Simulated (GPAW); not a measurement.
# Angle-resolved view of monolayer H-TaSe2, part 3 of 4

Aim: the bands that angle-resolved photoemission would see on monolayer H-TaSe2, and the vacuum level. The plain 1×1 cell leaves out the charge-density wave that the real sheet forms. Spin–orbit coupling is left out of the bands unless a step names it.

What experiments report for this system:
- Band energy, second non-dispersive CDW state, below Fermi level: 0.9 eV (ARPES; MBE monolayer on bilayer graphene; Weak non-dispersive feature seen near graphene K point, overlapping graphene pi bands; charge-density-wave phase on a substrate.). “Controlling structure and interfacial interaction of monolayer TaSe2 on bilayer graphene”, 2024, arxiv:2407.19207.
- Band energy, upper non-dispersive band, below Fermi level: 0.3 eV (ARPES; MBE-grown monolayer on bilayer graphene; 10 K; Weak non-dispersive state, seen in the graphene K-point spectrum and overlapping graphene pi bands; charge density wave phase). “Controlling structure and interfacial interaction of monolayer TaSe2 on bilayer graphene”, 2024, pmc:11018566.

GPAW 26.7.0; DFT, LDA, PAW datasets of GPAW, plane waves, scalar-relativistic.

So far, work function, upper face (eV): step 3 (relaxation) 5.61.

### 4. Bands by layer

The main run: bands along the zone's path, the DOS and the planar potential.

run.py

```python
import json
import numpy as np
from ase import Atoms
from ase.parallel import paropen
from gpaw import GPAW, PW, FermiDirac, Mixer, MixerDif, setup_paths

atoms = Atoms(['Se', 'Ta', 'Se'],
              cell=[[3.388499, -0.008033, 0.0], [1.706327, 2.927531, 0.0], [0.0, 0.0, 18.328388]],
              scaled_positions=[[0.833679, 0.833679, 0.590652], [0.500678, 0.500678, 0.5], [0.833679, 0.833679, 0.409348]],
              pbc=(True, True, True),
              magmoms=[0.0, -0.6, 0.0])
params = dict(mode=PW(420),
              xc='LDA',
              kpts={'size': (10, 10, 1), 'gamma': True},
              occupations=FermiDirac(0.02),
              nbands=-8,
              maxiter=200,
              txt='gs.txt',
              mixer=MixerDif(0.05, 8, 80))
atoms.calc = calc = GPAW(**params)
atoms.get_potential_energy()
ef = calc.get_fermi_level()
nk, ns = len(calc.get_ibz_k_points()), calc.get_number_of_spins()
out = dict(free=atoms.get_potential_energy(force_consistent=True), ef=ef, nel=calc.get_number_of_electrons(), cell=atoms.cell[:], frac=atoms.get_scaled_positions(wrap=False),
           eig=[[calc.get_eigenvalues(k, s) for k in range(nk)] for s in range(ns)], forces=atoms.get_forces(apply_constraint=False), moments=atoms.get_magnetic_moments())
out['v'] = calc.get_electrostatic_potential().mean(axis=(0, 1))
out['site_potential'] = calc.get_atomic_electrostatic_potentials()
dos = calc.dos(shift_fermi_level=False)
e = ef + np.arange(-30, 12, 0.05)
out['e'], out['dos'] = e - ef, dos.raw_dos(e, width=0.12)
kpts = [[0.5, 0.0, 0.0], [0.458333, 0.0, 0.0], [0.416667, 0.0, 0.0], [0.375, 0.0, 0.0], ..., [0.022727, -0.022727, 0.0]]  # list cut here
bands = calc.fixed_density(kpts=kpts, symmetry='off', txt='bands.txt', convergence={'bands': -2})
out['band_e'] = [[bands.get_eigenvalues(k, s) for k in range(len(kpts))] for s in range(ns)]
bands.write('bands.gpw', mode='all')
with paropen('out.json', 'w') as f:
    json.dump(out, f, default=lambda a: a.tolist())
```

Launch:

```
OMP_NUM_THREADS=1 mpirun -n 4 gpaw python run.py > run.log
```

The log of the run:

```text
__  _  _
 | _ |_)|_||  |
 |__||  | ||/\| - 26.7.0

units:  Angstrom and eV
cores:  4
OpenMP: True

Versions:

Paths:

Git-hashes:

OMP_NUM_THREADS: 1

Environment variables:
  GPAW_CPUPY:          False
  GPAW_DEBUG:          False
  GPAW_MPI_BACKEND:    cgpaw
  GPAW_MPI_OPTIONS:    None
  GPAW_NO_C_EXTENSION: False
  GPAW_NO_GPU_MPI:     False
  GPAW_TRACE:          False
  GPAW_USE_GPUS:       False

Input parameters:
  mode=PW(ecut=420.0),
  kpts=MonkhorstPack(size=(10, 10, 1), gamma=True),
  maxiter=200,
  mixer=Pulay(name='pulay', nmaxold=8, beta=0.05, weight=80, sigma=0.015, g_ss=None),
  nbands=-8,
  occupations=Occupations(name='fermi-dirac', width=0.02, fixmagmom=False),
  xc=XC(name='LDA')

Diagonalizing LCAO Hamiltonian
Converting LCAO to pw mode

            Se

       Ta

            Se

Atoms  # Å, Bohr magnetons
|   | symbol |        x |        y |         z |    initial magnetic moments |
|---|--------|----------|----------|-----------|-----------------------------|
| 0 |     Se | 4.247449 | 2.433924 | 10.825699 | ( 0.0000,  0.0000,  0.0000) |
| 1 |     Ta | 2.550867 | 1.461728 |  9.164194 | ( 0.0000,  0.0000, -0.6000) |
| 2 |     Se | 4.247449 | 2.433924 |  7.502689 | ( 0.0000,  0.0000,  0.0000) |

Unit cell  # Å
| periodic |        x |         y |         z |   lengths |    angles |
|----------|----------|-----------|-----------|-----------|-----------|
|      yes | 3.388499 | -0.008033 |  0.000000 |  3.388509 | 90.000000 |
|      yes | 1.706327 |  2.927531 |  0.000000 |  3.388508 | 90.000000 |
|      yes | 0.000000 |  0.000000 | 18.328388 | 18.328388 | 59.899831 |

Number of symmetries: 2
Symmetry operations  # r_c * U_cc + t_c -> r_c
|   | kind |            matrix            |
|---|------|------------------------------|
| 0 |  E   |  1, 0, 0,  0, 1, 0,  0, 0, 1 |
| 1 |  σ   |  1, 0, 0,  0, 1, 0,  0, 0,-1 |

BZ-sampling:
  Number of BZ points: 100
  Number of IBZ points: 52

  Monkhorst-Pack size: [10, 10, 1]
  Monkhorst-Pack shift: [0.05, 0.05, 0.0]

K-points  # in reciprocal-cell coordinates
|     |                                coordinates |     weight |
|-----|--------------------------------------------|------------|
|   0 | (  0.00000000,   0.00000000,   0.00000000) | 0.01000000 |
|   1 | (  0.00000000,   0.10000000,   0.00000000) | 0.02000000 |
|   2 | (  0.00000000,   0.20000000,   0.00000000) | 0.02000000 |
|   3 | (  0.00000000,   0.30000000,   0.00000000) | 0.02000000 |
|   4 | (  0.00000000,   0.40000000,   0.00000000) | 0.02000000 |
|   5 | (  0.00000000,   0.50000000,   0.00000000) | 0.01000000 |
|   6 | (  0.10000000,  -0.40000000,   0.00000000) | 0.02000000 |
|   7 | (  0.10000000,  -0.30000000,   0.00000000) | 0.02000000 |
|   8 | (  0.10000000,  -0.20000000,   0.00000000) | 0.02000000 |
|   9 | (  0.10000000,  -0.10000000,   0.00000000) | 0.02000000 |
| ... |                                            |            |
|  51 | (  0.50000000,   0.50000000,   0.00000000) | 0.01000000 |

Plane wave coefficients: 3581
Cutoff: 420.0 eV

Spin-components: 2 (collinear spins)
Bands:           21
Projectors:      16
Spin-degeneracy: 1
Datatype:        complex128

  Storage: CPU
  Wave functions: 123_876_480 bytes (30_969_120 per core)
  Projectors: 67_837_120 bytes (16_959_280 per core)

Parallelization:
  kpt:    4
  domain: 1
  band:   1

Density:
  Valence electrons: 25.0
  Components: 2
  Grid points: [18 18 90]
  Charge: 0.0  # |e|

Potential:
  Grid points: [18 18 90]

species:
  Se:
    name:    Selenium
    Z:       34.0
    valence: 6
    core:    28
    charge:  0.0  # [|e|]
    file:    Se.LDA.gz
    compensation charges:
      type: gauss
      rc: 0.27  # [Å]
      lmax: 2
    cutoffs:
      filter: 1.77  # [Å]
      core: 2.67  # [Å]
    projectors
    | kind |    occ | energy [eV] | rcut [Å] |
    |------|--------|-------------|----------|
    |   4s |  2.000 |     -17.472 |    0.847 |
    |   4p |  4.000 |      -6.656 |    1.005 |
    |    s |        |       9.739 |    0.847 |
    |    p |        |      20.555 |    1.005 |
    |    d |        |       0.000 |    0.847 |

    Using partial waves for Se as LCAO basis

  Ta:
    name:    Tantalum
    Z:       73.0
    valence: 13
    core:    60
    charge:  0.0  # [|e|]
    file:    Ta.LDA.gz
    compensation charges:
      type: gauss
      rc: 0.42  # [Å]
      lmax: 2
    cutoffs:
      filter: 2.36  # [Å]
      core: 3.45  # [Å]
    projectors
    | kind |    occ | energy [eV] | rcut [Å] |
    |------|--------|-------------|----------|
    |   5s |  2.000 |     -72.979 |    1.365 |
    |   6s |  2.000 |      -5.599 |    1.365 |
    |   5p |  6.000 |     -39.590 |    1.349 |
    |   6p |  0.000 |      -1.483 |    1.349 |
    |   5d |  3.000 |      -3.794 |    1.307 |
    |    d |        |      23.417 |    1.307 |

    Using partial waves for Ta as LCAO basis

Reference energy: -555956.666863  # eV

eigensolver:
  PPCG
  Converge bands: occupied
  niter=2

density mixing:
  Pulay-Mixer
  Linear mixing parameters: 0.05
  Old densities: 8
  Fourier metric: weight=80, sigma=0.015

occupation numbers:
  Fermi-Dirac:
    width: 0.0200  # eV

poisson solver:
  ecut: 3360.0  # eV

xc functional:
  name: None

Initialization done in: 1.964 s

convergence criteria:
- Maximum [total energy] change in last 3 cyles: 0.0005 eV / valence electron
- Maximum integral of absolute [dens]ity change: 0.0001 electrons / valence electron
- Maximum integral of absolute [eigenst]ate change: 4e-08 eV^2 / valence electron
maximum number of iterations: 200

SCF iterations
|iter     |     time |      energy | eigst |  dens |  magmom |
|---------|----------|-------------|-------|-------|---------|
|iter:   1|       0s |  -21.905959 | -0.03 |       |  -0.5990|
|iter:   2|       4s |  -21.854463 | -1.74 | -1.11 |  -0.5819|
|iter:   3|       8s |  -21.600865 | -1.54 | -1.14 |  -0.4418|
|iter:   4|      12s |  -21.596943 | -3.05 | -1.44 |  -0.4231|
|iter:   5|      16s |  -21.597745c| -2.64 | -1.48 |  -0.3222|
|iter:   6|      20s |  -21.594881c| -2.81 | -1.70 |  -0.2040|
|iter:   7|      24s |  -21.594760c| -3.61 | -2.15 |  -0.1871|
|iter:   8|      27s |  -21.595579c| -3.71 | -2.31 |  -0.1316|
|iter:   9|      31s |  -21.595198c| -4.57 | -2.52 |  -0.1340|
|iter:  10|      35s |  -21.595172c| -5.16 | -2.68 |  -0.1256|
|iter:  11|      39s |  -21.595186c| -5.62 | -2.84 |  -0.1144|
|iter:  12|      43s |  -21.595189c| -6.27 | -3.05 |  -0.1065|
|iter:  13|      47s |  -21.595137c| -5.53 | -3.13 |  -0.0747|
|iter:  14|      51s |  -21.595132c| -6.86 | -3.32 |  -0.0726|
|iter:  15|      55s |  -21.595059c| -5.61 | -3.33 |  -0.0365|
|iter:  16|      59s |  -21.595059c| -7.09 | -3.50 |  -0.0349|
|iter:  17|      63s |  -21.595081c| -6.48 | -3.58 |  -0.0458|
|iter:  18|      66s |  -21.595070c| -7.24 | -3.71 |  -0.0398|
|iter:  19|      70s |  -21.595061c| -7.14 | -3.77 |  -0.0345|
|iter:  20|      74s |  -21.595051c| -6.89 | -3.79 |  -0.0263|
|iter:  21|      76s |  -21.595051c| -7.81c| -3.89 |  -0.0260|
|iter:  22|      78s |  -21.595052c| -7.78c| -3.90 |  -0.0270|
|iter:  23|      82s |  -21.595049c| -7.85c| -3.89 |  -0.0250|
|iter:  24|      85s |  -21.595052c| -7.98c| -3.90 |  -0.0273|
|iter:  25|      89s |  -21.595049c| -7.89c| -3.89 |  -0.0247|
|iter:  26|      93s |  -21.595046c| -7.81c| -3.91 |  -0.0216|
|iter:  27|      95s |  -21.595045c| -7.80c| -3.98 |  -0.0204|
|iter:  28|      99s |  -21.595037c| -6.55 | -3.99 |  -0.0073|
|iter:  29|     101s |  -21.595037c| -7.55c| -4.30c|  -0.0059|

Converged in 29 steps
SCF loop duration: 104.991 s (3.620 s/step)
Energy contributions relative to reference atoms: (reference = -555956.666863)

Energy contributions:
  Kinetic:          29.155270
  Coulomb:         -28.924609
  Zero:             -0.375441
  External:          0.000000
  Xc:              -21.447448
  Entropy:          -0.005619
  Spinorbit:         0.000000
  ----------------------------
  Free energy:     -21.597846
  Extrapolated:    -21.595037

dipole moment: (16.216297, 9.292456, 0.000125)  # |e|*Ang

Total magnetic moment: (0.000000, 0.000000, -0.005865)

Local magnetic moments
|        x |        y |         z |
|----------|----------|-----------|
| 0.000000 | 0.000000 | -0.000365 |  # Se   0
| 0.000000 | 0.000000 | -0.002624 |  # Ta   1
| 0.000000 | 0.000000 | -0.000365 |  # Se   2

Fermi level: -1.119
Eigenvalues  # (at kpt = [0.000, 0.000, 0.000])
| band index |      eig [eV] | occ [0-1] |      eig [eV] | occ [0-1] |
|------------|---------------|-----------|---------------|-----------|
|          0 |       -68.798 |     1.000 |       -68.799 |     1.000 |
|        ... |               |           |               |           |
|          4 |       -15.338 |     1.000 |       -15.339 |     1.000 |
|          5 |       -14.057 |     1.000 |       -14.058 |     1.000 |
|          6 |        -6.691 |     1.000 |        -6.693 |     1.000 |
|          7 |        -3.003 |     1.000 |        -3.005 |     1.000 |
|          8 |        -2.984 |     1.000 |        -2.986 |     1.000 |
|          9 |        -2.749 |     1.000 |        -2.750 |     1.000 |
|         10 |        -1.860 |     1.000 |        -1.861 |     1.000 |
|         11 |        -1.836 |     1.000 |        -1.837 |     1.000 |
|         12 |        -0.470 |     0.000 |        -0.472 |     0.000 |
|         13 |         2.330 |     0.000 |         2.329 |     0.000 |
|         14 |         2.331 |     0.000 |         2.330 |     0.000 |
|         15 |         2.444 |     0.000 |         2.442 |     0.000 |
|         16 |         2.470 |     0.000 |         2.468 |     0.000 |
|         17 |         3.287 |     0.000 |         3.285 |     0.000 |
|         18 |         4.280 |     0.000 |         4.280 |     0.000 |
|         19 |         4.302 |     0.000 |         4.301 |     0.000 |
|         20 |         5.262 |     0.000 |         5.262 |     0.000 |

No gap
No difference between direct/indirect transitions

Forces  # eV/Ang
|        x |        y |        z |
|----------|----------|----------|
|  0.00568 |  0.00326 | -0.02077 |  # Se   0
| -0.01153 | -0.00660 |  0.00000 |  # Ta   1
|  0.00568 |  0.00326 |  0.02077 |  # Se   2

Force computation time: 0.205  # s

timing:  # [seconds]
  Total:  146.227  # ━━━━━━━━━━━━━━━━━━━━━━━━━━━━━━━━━━━━━━━━━━━━━━━━━━━━━━━━
  Init:     1.504  # ╸
  SCF:    104.991  # ━━━━━━━━━━━━━━━━━━━━━━━━━━━━━━━━━━━━━━━━
  Forces:   0.205  #

Max RSS: 305.320  # MiB
```

Elapsed: 2.5 min, on 4 MPI ranks of Arm Neoverse V1, shared host.

Numbers from this step:

| Property | Result |
| --- | --- |
| free energy | -21.60 eV |
| Fermi energy | -1.119 eV |
| site moments | 0, -0.003, 0 μB |
| work function, upper face | 5.654 eV |
| work function, lower face | 5.654 eV |
| DOS at the Fermi level | 3.017 states/eV/cell |

A(k,E), total, spin up over k along the path and E. Zero: Fermi level.

Values in eV⁻¹, 12 rows by 16 columns, each cell a mean:
```
1.35 0.90 0.94 1.02 1.20 0.96 0.87 1.14 1.63 1.83 1.46 1.40 0.78 0.50 0.94 1.21
1.50 1.86 2.19 2.82 2.93 2.32 1.99 1.62 1.35 1.11 0.58 0.73 1.63 1.77 2.32 2.94
0.12 0.22 0.46 0.23 0.20 0.42 0.31 0.13 0.11 0.14 0.68 0.61 0.39 0.81 0.45 0.19
0.08 0.09 0.16 0.50 0.59 0.24 0.10 0.08 0.09 0.13 0.50 0.41 0.12 0.13 0.28 0.59
0.71 0.61 0.89 0.70 0.65 0.86 0.73 0.61 0.81 0.84 0.48 0.57 0.86 0.92 0.88 0.65
1.51 1.84 1.80 1.82 1.85 1.86 1.82 1.65 1.37 0.66 0.26 0.34 0.86 1.20 1.53 1.85
1.15 1.15 1.26 2.25 2.34 1.52 1.11 1.22 1.17 1.39 0.93 0.84 0.86 1.23 1.98 2.35
0.68 0.56 1.16 0.34 0.17 1.05 0.76 0.54 0.75 1.28 1.89 1.97 1.46 1.30 0.89 0.17
1.34 1.51 0.57 0.08 0.07 0.22 1.38 1.45 1.25 1.05 1.16 1.18 1.59 1.42 0.17 0.07
0.68 0.76 0.72 0.74 0.69 0.80 0.66 0.78 0.57 1.00 1.28 1.21 0.78 0.38 0.80 0.68
0.41 0.07 0.06 0.16 0.22 0.07 0.05 0.26 0.56 0.22 0.08 0.07 0.06 0.05 0.08 0.22
0.04 0.03 0.02 0.03 0.03 0.02 0.02 0.03 0.04 0.04 0.03 0.03 0.03 0.02 0.02 0.03
```
Columns: k along the path (Å⁻¹) from 0 to 4.00 (not evenly spaced); rows upwards: E (eV) from -7.7 to 4.72.

A(k,E), total, spin dn over k along the path and E. Zero: Fermi level.

Ten even steps from '0' (0.02 eV⁻¹) to '9' (4.39 eV⁻¹), each cell a mean:
```
321121132112112334222200012113
333213333321233433443453101333
454456899754455443100113554699
002444211344310000220223234411
000000000000000000012100111000
000000000000000000000000000000
000000000000000000001000000000
000002222220000000222210001222
211221000012111222100012222000
444212455311344420000000123345
224565322356532232100022222332
222333677533222223222211224568
232113312421123222311113233331
100122000132000112343453232200
222220000012322223343433312000
134310000002342111112114420000
211220000012212222345532321000
012012211220121001221121001211
210000121000002222000000000012
000000000000000000000000000000
000000000000000000000000000000
000000000000000000000000000000
```
Columns: k along the path (Å⁻¹) from 0 to 4.00 (not evenly spaced); rows upwards: E (eV) from -7.7 to 4.72.

A(k,E), top over k along the path and E. Zero: Fermi level.

Values in eV⁻¹, 12 rows by 16 columns, each cell a mean:
```
0.61 0.46 0.53 0.60 0.72 0.54 0.46 0.54 0.70 0.77 0.63 0.58 0.30 0.26 0.53 0.72
0.35 0.76 1.15 1.68 1.76 1.28 0.91 0.45 0.25 0.21 0.21 0.27 0.56 0.76 1.28 1.77
0.04 0.10 0.26 0.13 0.11 0.24 0.16 0.05 0.03 0.04 0.10 0.10 0.17 0.42 0.26 0.11
0.04 0.04 0.08 0.25 0.29 0.12 0.05 0.04 0.04 0.05 0.14 0.11 0.05 0.06 0.14 0.30
0.29 0.24 0.39 0.35 0.33 0.40 0.28 0.25 0.34 0.31 0.15 0.17 0.29 0.36 0.42 0.33
0.93 1.06 1.06 1.01 0.99 1.08 1.06 0.97 0.87 0.42 0.15 0.21 0.58 0.79 0.91 0.99
0.68 0.66 0.67 1.02 1.04 0.76 0.62 0.71 0.70 0.90 0.60 0.54 0.55 0.71 1.01 1.04
0.37 0.35 0.62 0.14 0.08 0.51 0.47 0.29 0.40 0.76 1.25 1.29 0.91 0.78 0.41 0.07
0.86 0.90 0.28 0.04 0.03 0.10 0.77 0.92 0.80 0.65 0.71 0.72 0.93 0.72 0.08 0.03
0.42 0.41 0.34 0.35 0.32 0.38 0.34 0.46 0.37 0.63 0.80 0.75 0.45 0.19 0.38 0.32
0.24 0.04 0.03 0.08 0.10 0.04 0.03 0.15 0.34 0.14 0.05 0.05 0.04 0.02 0.04 0.11
0.02 0.01 0.01 0.01 0.01 0.01 0.01 0.02 0.02 0.02 0.02 0.02 0.01 0.01 0.01 0.01
```
Columns: k along the path (Å⁻¹) from 0 to 4.00 (not evenly spaced); rows upwards: E (eV) from -7.7 to 4.72.

A(k,E), middle over k along the path and E. Zero: Fermi level.

Ten even steps from '0' (0.01 eV⁻¹) to '9' (2.58 eV⁻¹), each cell a mean:
```
210110011011011333234310011001
532102222211123556642475200222
997445667654589986210135764576
113543100244421111441443334310
000000000000000000025200111000
000000000000000000000000000000
000000000000000000012100000000
000012211220000001354531001221
211220000013211233100024432000
234200122101343210000000000112
011232111233210011000000011211
000123577421100001111100112467
111002322310011110100001011232
000012000121000000111121111200
221120000011112222222322112000
112210000001221100001002320000
000220000013200000011111232000
001013211320110000100000001321
110000122100001110000000000022
000000000000000000000000000000
000000000000000000000000000000
000000000000000000000000000000
```
Columns: k along the path (Å⁻¹) from 0 to 4.00 (not evenly spaced); rows upwards: E (eV) from -7.7 to 4.72.

Peaks of A(k,E) at the labelled points: for each region the eleven nearest the zero at most, each over 6 % of that point's highest, and the highest may be left out; weight and spread sum the levels within three half widths or 0.3 eV, so near peaks share levels. Peaks of the spectral function, the first 40 of 100 rows:

```tsv
point	weight on	E (eV)	A (1/eV)	weight near the peak	rms spread of levels (eV)
S	total	-4.46	4.485	2	0
S	total	-3.62	4.518	2	0.001
S	total	-2.48	4.513	2	0.001
S	total	-1.52	4.614	2	0
S	total	-0.74	4.963	4	0.206
S	total	-0.34	4.868	4	0.206
S	total	3.4	5.309	4	0.153
S	total	3.7	5.502	4	0.153
S	total	4.24	5.034	2	0.001
S	top	-5.72	1.311	0.602	0.001
S	top	-4.46	1.646	0.746	0
S	top	-3.62	1.169	0.509	0.001
S	top	-2.48	1.224	0.539	0.001
S	top	-1.52	1.505	0.659	0
S	top	-0.74	1.696	1.07	0.192
S	top	-0.34	0.95	1.07	0.192
S	top	3.7	0.726	0.355	0.129
S	top	4.24	1.24	0.519	0.001
S	middle	-5.72	0.616	0.283	0.001
S	middle	-4.44	0.257	0.093	0
S	middle	-3.62	1.342	0.62	0.001
S	middle	-2.48	0.584	0.252	0.001
S	middle	-1.52	0.461	0.188	0
S	middle	-0.32	1.694	0.911	0.147
S	middle	3.4	3.625	2.443	0.149
S	middle	3.68	2.725	2.443	0.149
S	middle	4.24	1	0.31	0.001
Γ	total	-5.58	4.272	2	0.001
Γ	total	-1.86	9.824	6	0.116
Γ	total	-0.74	8.737	4	0.012
Γ	total	0.64	4.441	2	0.001
Γ	total	3.52	14.58	8	0.064
Γ	total	4.4	4.833	2	0.001
Γ	top	-5.58	0.998	0.467	0.001
Γ	top	-1.86	1.865	1.333	0.123
Γ	top	-1.66	1.895	1.333	0.123
Γ	top	-0.74	2.287	1.049	0.012
Γ	top	0.64	1.101	0.494	0.001
Γ	top	3.52	4.466	2.444	0.063
Γ	top	4.4	1.39	0.567	0.001
```

From the Fermi level. The planar mean, electrostatic potential by z:

```tsv
z (Å)	planar mean, electrostatic potential (eV)
0.0	5.65
0.5	5.65
1.0	5.65
1.5	5.65
2.0	5.65
2.5	5.65
3.0	5.65
3.5	5.65
4.0	5.65
4.5	5.65
5.0	5.63
5.5	5.54
6.0	5.11
6.5	3.12
7.0	-4.98
7.5	-18.5
8.0	-7.67
8.5	-7.06
9.0	-18.1
9.5	-14.5
10.0	-5.21
10.5	-12.0
11.0	-15.8
11.5	-0.957
12.0	4.15
12.5	5.33
13.0	5.58
13.5	5.64
14.0	5.65
14.5	5.65
15.0	5.65
15.5	5.65
16.0	5.65
16.5	5.65
17.0	5.65
17.5	5.65
18.0	5.65
```

The DOS has structure finer than the step of the table below, so its rows give means over 1 eV, whole bins alone (the curve runs from -15.4 to 5.05 eV). Peaks (eV: height): -12.2: 4.77, -3.5: 3.84, -2.5: 4.05, -1.4: 7.00, -0.1: 3.19, 3.2: 6.11, 3.8: 4.24.

The DOS by E, zero at the Fermi level; means over each step:

```tsv
E (eV)	DOS (states/eV/cell)
-14	0.404
-13	1.72
-12	1.87
-11	0
-10	0
-9	0
-8	0
-7	0
-6	0.242
-5	1.98
-4	2.53
-3	2.19
-2	2.48
-1	2.63
0	1.73
1	0.222
2	0.132
3	3.55
4	2.68
```

Electrostatic potential energy averaged over the atom's compensation charge by atom:

```tsv
atom	electrostatic potential energy averaged over the atom's compensation charge (eV)
Se1	-182
Ta2	-92
Se3	-182
```

(Part 3 of 4 ends here.)

[Logs are printed without paths, hosts, clocks, repeated set-up lines and the standing remarks that a program may print on its own settings, such as how far it seeks lower states.]

[Hosts, paths, dates, database ids (printed as entryN), source tags and the programs' standing remarks are cut or masked in the printed files.]

[Maps of the electrostatic potential energy from the unnamed code leave out the sawtooth potential of an applied field or a dipole correction, so their vacuum need not be flat; work functions include it.]
